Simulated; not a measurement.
## V_O (+2) in a 96-atom cell of TiO2 (Pbcn)

Wanted: the geometry of V_O at charge +2 in TiO2 (Pbcn), and the states that it brings. We take a cell of 96 host atoms with 1 O taken out.

Program: an electronic-structure code. Level of theory: plane-wave PAW DFT, r2SCAN; relaxation and single points of a defect supercell at fixed charge in a uniform background. Results are calculated unless marked as measured.

## Step 1: The starting structure

The cell holds 95 atoms: 32 Ti and 63 O. Cell: a = 9.092 Å, b = 11.028 Å, c = 9.789 Å, α = 90.0°, β = 90.0°, γ = 90.0°. It derives from TiO2 (space group Pbcn). Nearest the centre at fractional (0.386, 0.559, 0.540): Ti39 at 1.87 Å, Ti75 at 1.95 Å, Ti61 at 2.10 Å, O53 at 2.58 Å, O93 at 2.66 Å, O17 at 2.76 Å, O41 at 2.76 Å, O19 at 2.77 Å. The cell carries charge +2.

Known beforehand: the electronic dielectric constant, (8.12, 6.56, 7.66), and the static one, (96.87, 32.60, 88.33), computed on the host (DFPT, PBEsol, on the r2SCAN cell), and a cell off the functional's own equilibrium shifts the ionic part.

The cell's shortest repeat is 9.1 Å.

## Step 2: Relaxation, r2SCAN

Each atom starts 0.05 Å or so off its site in a random direction. Forces are taken at one point at (¼, ¼, ¼). The cell holds 2 electrons fewer than the neutral one, with a uniform background that keeps it neutral on the whole.

qp2.relax/input.yaml

```yaml
crystal:
  lattice:
    - [4.54609618, 0.0, 0.0]
    - [0.0, 5.5138361, 0.0]
    - [0.0, 0.0, 4.89463468]
  atoms:
    - { symbol: Ti, position: [0.5, 0.67581836, 0.75] }
    - { symbol: Ti, position: [0.0, 0.82418164, 0.25] }
    - { symbol: Ti, position: [0.5, 0.32418164, 0.25] }
    - { symbol: Ti, position: [0.0, 0.17581836, 0.75] }
    - { symbol: O, position: [0.72887088, 0.61816112, 0.08083329] }
    - { symbol: O, position: [0.22887088, 0.88183888, 0.91916671] }
    - { symbol: O, position: [0.77112912, 0.88183888, 0.58083329] }
    - { symbol: O, position: [0.27112912, 0.61816112, 0.41916671] }
    - { symbol: O, position: [0.72887088, 0.38183888, 0.58083329] }
    - { symbol: O, position: [0.22887088, 0.11816112, 0.41916671] }
    - { symbol: O, position: [0.77112912, 0.11816112, 0.08083329] }
    - { symbol: O, position: [0.27112912, 0.38183888, 0.91916671] }
  supercell: [2, 2, 2]
  defects: [{ vacancy: 46 }]
total_charge: 2
basis:
  ecutwfc: 500
  xc_grid: 2
hamiltonian:
  xc: r2scan
  pseudopotentials: { kind: paw, paw: { folder: soft_1 } }
kpoints:
  mp_grid: { grid: [1, 1, 1], shift: [0.25, 0.25, 0.25] }
scf:
  occupations: { method: fixed }
  max_iter: 100
output:
  forces: true
  charged_corrections: { epsilon: [8.12, 6.56, 7.66], static_epsilon: [96.87, 32.6, 88.33] }
relax:
  f_tol: 0.02
  max_steps: 80
  random_displacement: { amplitude: 0.05, seed: 3492 }
checkpoint:
  write: "../qp2.relax.run"
  compress: false
  write_wavefunctions: true
  write_every: 100000
```

On the command line:

```console
$ dft run input.yaml --threads 8 --pin off --max-ram 15073MiB --backend cpu --events-out ev --progress --plain --runs-dir out
```

Numbers of over 12 decimals in the logs are rounded to 6 here.

The program printed:

```text
[... repeated set-up lines and file paths are left out, and long positions are rounded to six places ...]
Engine: dft, aarch64-unknown-linux-gnu
Pseudopotentials: kind: paw
Pseudopotential: Ti, paw, valence charge 12, recommended cutoff 500 eV (meta_gga), soft_1/Ti.paw
Pseudopotential: O, paw, valence charge 6, recommended cutoff 500 eV (meta_gga), soft_1/O.paw
Functional definition: r2SCAN
  parameter k0 = 0.174
  parameter k1 = 0.065
  parameter a1 = 4.9479
  exchange = r2scan_x(k0 = k0, k1 = k1, a1 = a1)
  correlation = r2scan_c
Crystal: 95 atoms, lattice volume = 981.528 Å³
Basis set: ecut = 500 eV, 24899 PW (Γ), exchange–correlation on 144×162×144 points (8 copies of the dense FFT grid, shifted against one another)
Bands: 475, of which v1, the nominal top of the filled ones, is band 380 counted from 1 (379 counted from 0)
Symmetry: 1 space group operations
k-points: 1
Non-local potential: Ti, projectors of the file, l = 0: 3, l = 1: 2, l = 2: 3, l = 3: 1
Non-local potential: O, projectors of the file, l = 0: 2, l = 1: 2, l = 2: 1
PAW form: soft (Blöchl's): semilocal exchange-correlation on the pseudo side does not see the compensation charge
PAW frozen core: Ti, regenerated for the run's functional (the file was generated under x = pbe(κ = 0.804, μ = 0.219515), c = pbe(β = 0.066725))
PAW frozen core: O, regenerated for the run's functional (the file was generated under x = pbe(κ = 0.804, μ = 0.219515), c = pbe(β = 0.066725))
PAW one-centre angular grid: Ti, 590 points (default); XC on 160 Gauss nodes
PAW one-centre angular grid: O, 302 points (default); XC on 160 Gauss nodes
Initial density: superposition of atomic densities (chi_scale 0.1, normalization cell, long waves kept (reshape's long-wave potential 0.26 eV rms))
Initial wavefunctions: pseudopotential atomic-orbital guess
Functional: x = r2scan, c = r2scan; τ floored in thin density (d = 2e-4 eV/Å³)
SCF iter   1: F=—  HF=-116126.637219 eV  |F-HF|=—  |Δ(HF+E_count)|=         —  Δρ=8.03e-2  dr2=6.39e1  dr2_τ=1.06e1  ethr=3.10e-3  ⟨swp⟩=4.0  Hψ=1287  notcnv=0  defer=91
preconditioner: auto → Resta (q_TF=auto, 2.614 Å⁻¹)  ε∞=7.2  [insulator: Δε(μ)=2.038 eV  Ē_g=10.678 eV  n_scr=282 (ndim 8)  ℏωp=26.6 eV  f_vac=0.000  ε∞_Penn≈7.2]
SCF iter   2: F=—  HF=-116126.687462 eV  |F-HF|=—  |Δ(HF+E_count)|=   5.02e-2  Δρ=4.30e-2  dr2=1.21e1  dr2_τ=2.64e0  ethr=3.10e-3  ⟨swp⟩=2.0  Hψ=765  notcnv=0  defer=91
SCF iter   3: F=—  HF=-116127.887666 eV  |F-HF|=—  |Δ(HF+E_count)|=    1.20e0  Δρ=2.41e-2  dr2=5.66e0  dr2_τ=2.85e-1  ethr=1.59e-3  ⟨swp⟩=3.0  Hψ=584  notcnv=0  defer=92
SCF iter   4: F=—  HF=-116128.328295 eV  |F-HF|=—  |Δ(HF+E_count)|=   4.41e-1  Δρ=9.03e-3  dr2=9.03e-1  dr2_τ=7.84e-2  ethr=7.44e-4  ⟨swp⟩=3.0  Hψ=650  notcnv=0  defer=90
SCF iter   5: F=—  HF=-116128.273077 eV  |F-HF|=—  |Δ(HF+E_count)|=   5.52e-2  Δρ=3.97e-3  dr2=1.57e-1  dr2_τ=1.33e-2  ethr=1.19e-4  ⟨swp⟩=4.0  Hψ=895  notcnv=0  defer=93
SCF iter   6: F=—  HF=-116128.280274 eV  |F-HF|=—  |Δ(HF+E_count)|=   7.20e-3  Δρ=1.24e-3  dr2=1.67e-2  dr2_τ=1.31e-3  ethr=2.07e-5  ⟨swp⟩=3.0  Hψ=738  notcnv=0  defer=93
SCF iter   7: F=—  HF=-116128.283928 eV  |F-HF|=—  |Δ(HF+E_count)|=   3.65e-3  Δρ=8.31e-4  dr2=7.17e-3  dr2_τ=6.92e-4  ethr=2.20e-6  ⟨swp⟩=3.0  Hψ=768  notcnv=0  defer=93
SCF iter   8: F=—  HF=-116128.285140 eV  |F-HF|=—  |Δ(HF+E_count)|=   1.21e-3  Δρ=2.49e-4  dr2=5.89e-4  dr2_τ=5.41e-5  ethr=9.43e-7  ⟨swp⟩=2.0  Hψ=819  notcnv=0  defer=93
SCF iter   9: F=—  HF=-116128.285252 eV  |F-HF|=—  |Δ(HF+E_count)|=   1.12e-4  Δρ=1.45e-4  dr2=2.15e-4  dr2_τ=2.04e-5  ethr=7.74e-8  ⟨swp⟩=2.0  Hψ=767  notcnv=0  defer=93
SCF iter  10: F=—  HF=-116128.285245 eV  |F-HF|=—  |Δ(HF+E_count)|=   7.16e-6  Δρ=4.89e-5  dr2=2.60e-5  dr2_τ=1.91e-6  ethr=2.83e-8  ⟨swp⟩=2.0  Hψ=763  notcnv=0  defer=93
SCF iter  11: F=-116128.285245 eV  HF=-116128.285250 eV  |F-HF|=5.55e-6  |Δ(HF+E_count)|=   5.11e-6  Δρ=2.92e-5  dr2=9.03e-6  dr2_τ=8.06e-7  ethr=1.32e-9  ⟨swp⟩=4.0  Hψ=1245  notcnv=0
SCF 1 converged in 11 iterations: F = -116128.285245 eV  dr2 = 9.03e-6
  greatest PAW one-centre occupation: 1.000 electrons in one spin orbital (limit 2), on the Ti atom at site 25 (counted from 0), in its partial waves of l = 0
relax step   1: F+E_penalty+E_count = -116128.28524490 eV  Δ(F+E_penalty+E_count) = +0.000e0 eV  max|allowed force component| = 4.038e0 eV/Å  Δτ_max = 0.0000 Å  (11 SCF iters, dr2 threshold 1.00e-5 eV, accepted)
[... the SCF cycles and remarks between the steps are left out from here to the last step ...]
relax step   2: F+E_penalty+E_count = -116131.76506035 eV  Δ(F+E_penalty+E_count) = -3.480e0 eV  max|allowed force component| = 2.126e0 eV/Å  Δτ_max = 0.1919 Å  (7 SCF iters, dr2 threshold 1.00e-4 eV, accepted)
relax step   3: F+E_penalty+E_count = -116133.00455653 eV  Δ(F+E_penalty+E_count) = -1.239e0 eV  max|allowed force component| = 6.324e-1 eV/Å  Δτ_max = 0.2000 Å  (7 SCF iters, dr2 threshold 1.00e-4 eV, accepted)
relax step   4: F+E_penalty+E_count = -116133.26928881 eV  Δ(F+E_penalty+E_count) = -2.647e-1 eV  max|allowed force component| = 1.669e-1 eV/Å  Δτ_max = 0.0825 Å  (7 SCF iters, dr2 threshold 3.54e-5 eV, accepted)
relax step   5: F+E_penalty+E_count = -116133.27997265 eV  Δ(F+E_penalty+E_count) = -1.068e-2 eV  max|allowed force component| = 6.924e-2 eV/Å  Δτ_max = 0.0235 Å  (7 SCF iters, dr2 threshold 1.94e-6 eV, accepted)
SCF iter   1: F=—  HF=-116133.271273 eV  |F-HF|=—  |Δ(HF+E_count)|=         —  Δρ=5.82e-4  dr2=2.77e-3  dr2_τ=2.44e-2  ethr=3.06e-6  ⟨swp⟩=5.0  Hψ=1030  notcnv=0  defer=93
SCF iter   2: F=—  HF=-116133.279662 eV  |F-HF|=—  |Δ(HF+E_count)|=   8.39e-3  Δρ=3.04e-4  dr2=5.66e-4  dr2_τ=6.37e-5  ethr=3.64e-7  ⟨swp⟩=2.0  Hψ=889  notcnv=0  defer=93
SCF iter   3: F=—  HF=-116133.279654 eV  |F-HF|=—  |Δ(HF+E_count)|=   8.15e-6  Δρ=1.27e-4  dr2=1.46e-4  dr2_τ=1.60e-5  ethr=7.44e-8  ⟨swp⟩=2.0  Hψ=779  notcnv=0  defer=77
SCF iter   4: F=—  HF=-116133.279604 eV  |F-HF|=—  |Δ(HF+E_count)|=   4.92e-5  Δρ=3.92e-5  dr2=1.24e-5  dr2_τ=1.77e-6  ethr=1.93e-8  ⟨swp⟩=2.0  Hψ=641  notcnv=0  defer=76
SCF iter   5: F=—  HF=-116133.281360 eV  |F-HF|=—  |Δ(HF+E_count)|=   1.76e-3  Δρ=1.91e-5  dr2=2.42e-6  dr2_τ=2.50e-7  ethr=1.63e-9  ⟨swp⟩=2.0  Hψ=589  notcnv=0  defer=75
SCF iter   6: F=—  HF=-116133.281361 eV  |F-HF|=—  |Δ(HF+E_count)|=   8.83e-7  Δρ=1.02e-5  dr2=9.95e-7  dr2_τ=1.02e-7  ethr=3.18e-10  ⟨swp⟩=2.0  Hψ=750  notcnv=0  defer=75
SCF iter   7: F=-116133.281360 eV  HF=-116133.281360 eV  |F-HF|=1.63e-9  |Δ(HF+E_count)|=   1.38e-7  Δρ=2.90e-6  dr2=5.60e-8  dr2_τ=6.08e-9  ethr=1.32e-11  ⟨swp⟩=3.0  Hψ=1587  notcnv=0
SCF 6 converged in 7 iterations: F = -116133.281360 eV  dr2 = 5.60e-8
relax step   6: F+E_penalty+E_count = -116133.28136049 eV  Δ(F+E_penalty+E_count) = -1.388e-3 eV  max|allowed force component| = 1.436e-2 eV/Å  Δτ_max = 0.0102 Å  (7 SCF iters, accepted)
NSCF: frozen V_eff on 1 k-points
the band table was solved once a step of the walk had ended and its energy, with any forces and stress, was formed, with the checks that follow a solve (1777 applications of the Hamiltonian). They found nothing against the state; [...]
iter 1 solved again at ethr=7.49e-12 eV; its pass at ethr=3.10e-3 eV (dr2=5.69e-8 eV) is discarded
SCF iter   1: F=—  HF=-116133.281360 eV  |F-HF|=—  |Δ(HF+E_count)|=         —  Δρ=2.90e-6  dr2=5.62e-8  dr2_τ=6.10e-9  ethr=7.49e-12  ⟨swp⟩=1.0  Hψ=1321  notcnv=0
SCF iter   2: F=-116133.281361 eV  HF=-116133.281361 eV  |F-HF|=3.03e-9  |Δ(HF+E_count)|=   9.14e-9  Δρ=1.61e-6  dr2=2.05e-8  dr2_τ=2.09e-9  ethr=7.40e-12  ⟨swp⟩=4.0  Hψ=1205  notcnv=0
SCF 7 converged in 2 iterations: F = -116133.281361 eV  dr2 = 2.05e-8
NSCF: frozen V_eff on 1 k-points
the band table was solved once a step of the walk had ended and its energy, with any forces and stress, was formed, with the checks that follow a solve (1302 applications of the Hamiltonian). They found nothing against the state; [...]
SCF converged after 2 iterations
Free energy (F): -116133.281361 eV
Harris-Foulkes:  -116133.281361 eV  (|F-HF|=3.03e-9)
Internal energy: -116133.281361 eV  (E = F + TS)
E sigma→0 (E₀):  -116133.281361 eV
Fermi energy:    8.380386 eV
--- Per-component energies (eV) ---
  E_band       = -6925.808547
  E_kinetic    = 19596.088902
  E_local      = -50109.564429  (includes V_loc(G=0)·N_el)
  E_nonlocal   = 5031.131967
  E_hartree    = 18928.398425
  E_xc         = -8099.388624
  E_vxc        = -11638.208834  (∫ρ·V_xc dr)
  E_paw        = -43899.338116  (= ΣΔE_a)
  E_vpaw       = -8407.176485  (= ΣTr[D̂ρ^β])
  E_aug_tail   = 0.016351  (compensation charges beyond the density's cutoff)
  E_vtau       = 745.103594  (kinetic-family band-sum trace: ∫τ·v_τ [+ j·A + Jᵃ·Aᵃ] dr)
  E_ewald      = -57570.502941
  E_core_change = -10.122895  (= ΣΔE_core)
  E_smearing   = -0.000000  (= −TS)
  E_closure    = 0.000000  (closes the sum)
  E_deformation_potential = 38.088932  (in the stress; not in F)
  Σ components = -116133.281361   (vs F -116133.281361, Δ=0.00e0)
--- Forces (eV/Å), atoms counted from 1 ---
  atom   1  Ti    -0.00203744    -0.00211942    -0.00144029
  atom   2  Ti    -0.00116102     0.00384358    -0.00277346
  [... 4 atoms left out ...]
  atom   7  O     -0.00077665    -0.00309277    -0.00078742
  [... 9 atoms left out ...]
  atom  17  O      0.00290840    -0.00095273     0.00198687
  [... 1 atom left out ...]
  atom  19  O      0.00320943     0.00142382    -0.00328574
  [... 16 atoms left out ...]
  atom  36  O     -0.00116476    -0.00044662     0.00473950
  [... 2 atoms left out ...]
  atom  39  Ti     0.00246730    -0.00353328    -0.00529264
  [... 1 atom left out ...]
  atom  41  O     -0.00162463     0.00363162     0.00178681
  [... 11 atoms left out ...]
  atom  53  O      0.00069510     0.00223904     0.00618864
  [... 7 atoms left out ...]
  atom  61  Ti     0.00007736     0.00254580     0.00394840
  [... 13 atoms left out ...]
  atom  75  Ti    -0.00184152    -0.00789592     0.01049865
  [... 17 atoms left out ...]
  atom  93  O     -0.00170325    -0.00704102    -0.00180148
  [... 2 atoms left out ...]
  max |Σ_I F_I| component: 2.94e-3 eV/Å
--- Charged-cell corrections in eV (Makov–Payne, q = +2.000 e, ε = [96.870, 32.600, 88.330]) ---
  F (periodic)     = -116133.281361  (uncorrected; the corrections below are reported, never added to it)
  E_corr1          = +0.101681  (monopole, q²α_M/2ε̄L, of the cell on which ε is isotropic)
  F Makov-Payne    = -116133.179679  (F + E_corr1; no measured alignment; for a localised charge, not one spread in a band: unchecked)
  no potential alignment in this run, which stands beside a crystal: run the host's input off dft write-host-input, and read the two finished runs by dft place-levels (neither reads a slab, a wire or a sheet, whose cell leaves a vacuum)
--- Band table (eV) ---
  k-point 0: bands = ["-50.1622", "-50.1550", "-50.1230", "-50.1156", [... 467 left out ...] "13.3835", "13.4401", "13.5017", "13.5464"]
--- Relaxed structure (6 steps of the walk, 6 accepted, 0 SCFs on fresh bases) ---
  F+E_penalty+E_count = -116133.28136049 eV   max|allowed force component| = 1.436e-2 eV/Å
  atoms:
    - { symbol: Ti, position: [0.254300, 0.338942, 0.376239] }
    - { symbol: Ti, position: [0.004204, 0.411678, 0.128781] }
    [... 4 atoms left out ...]
    - { symbol: O, position: [0.388927, 0.444518, 0.291446] }
    [... 9 atoms left out ...]
    - { symbol: O, position: [0.364825, 0.313941, 0.540535] }
    [... 1 atom left out ...]
    - { symbol: O, position: [0.383375, 0.441576, 0.783813] }
    [... 16 atoms left out ...]
    - { symbol: O, position: [0.137993, 0.686835, 0.462581] }
    [... 2 atoms left out ...]
    - { symbol: Ti, position: [0.221710, 0.690176, 0.641229] }
    [... 1 atom left out ...]
    - { symbol: O, position: [0.363717, 0.802008, 0.543148] }
    [... 11 atoms left out ...]
    - { symbol: O, position: [0.604979, 0.445413, 0.461439] }
    [... 7 atoms left out ...]
    - { symbol: Ti, position: [0.512216, 0.399939, 0.634750] }
    [... 13 atoms left out ...]
    - { symbol: Ti, position: [0.519023, 0.585593, 0.349618] }
    [... 17 atoms left out ...]
    - { symbol: O, position: [0.601134, 0.557417, 0.699121] }
    [... 2 atoms left out ...]
```

Run time: 2.6 min. Hardware: 8 threads of Arm Neoverse V2, shared host; peak memory 3.8 GiB.

The steps of the relaxation:

```csv
step,energy less that of the first step (eV),largest force component (eV/Å)
1,0.0000,4.0381
2,-3.4798,2.1261
3,-4.7193,0.6324
4,-4.9840,0.1669
5,-4.9947,0.0692
6,-4.9961,0.0144
```

The atoms that moved most (Å, from the sites as typed, ahead of the random displacement, the mean shift of all atoms taken out):

```csv
atom,dx,dy,dz,length
Ti39,-0.255,0.312,0.156,0.432
Ti75,0.175,-0.023,-0.252,0.307
Ti61,0.113,-0.132,0.092,0.197
Ti74,0.111,0.088,-0.094,0.170
O93,-0.119,-0.016,-0.106,0.160
Ti38,-0.102,0.106,-0.060,0.158
Ti37,0.052,0.041,0.127,0.143
O44,-0.083,0.052,0.072,0.122
```

The largest force component ends at 0.0144 eV/Å, within the tolerance of 0.02 eV/Å. The energy fell by 5.00 eV, counted from the randomly displaced start.

Neighbours of the ideal centre at the end:

```csv
atom,distance (Å)
Ti75,2.246
Ti61,2.293
Ti39,2.299
O53,2.480
O93,2.501
O41,2.686
O17,2.710
O19,2.712
O7,2.745
O36,2.763
```

[end of part 1 of 2]

[Logs are printed without paths, hosts, clocks, repeated set-up lines and the standing remarks that a program may print on its own settings, such as how far it seeks lower states.]

[Hosts, paths, dates, database ids (printed as entryN), source tags and the programs' standing remarks are cut or masked in the printed files.]

[A defect's name tells the site on which it was built; relaxed atoms can leave that site.]

[For some hosts the program warned that the k-mesh of the response run may be too coarse for force constants and the static dielectric constant; such warnings are not shown here.]
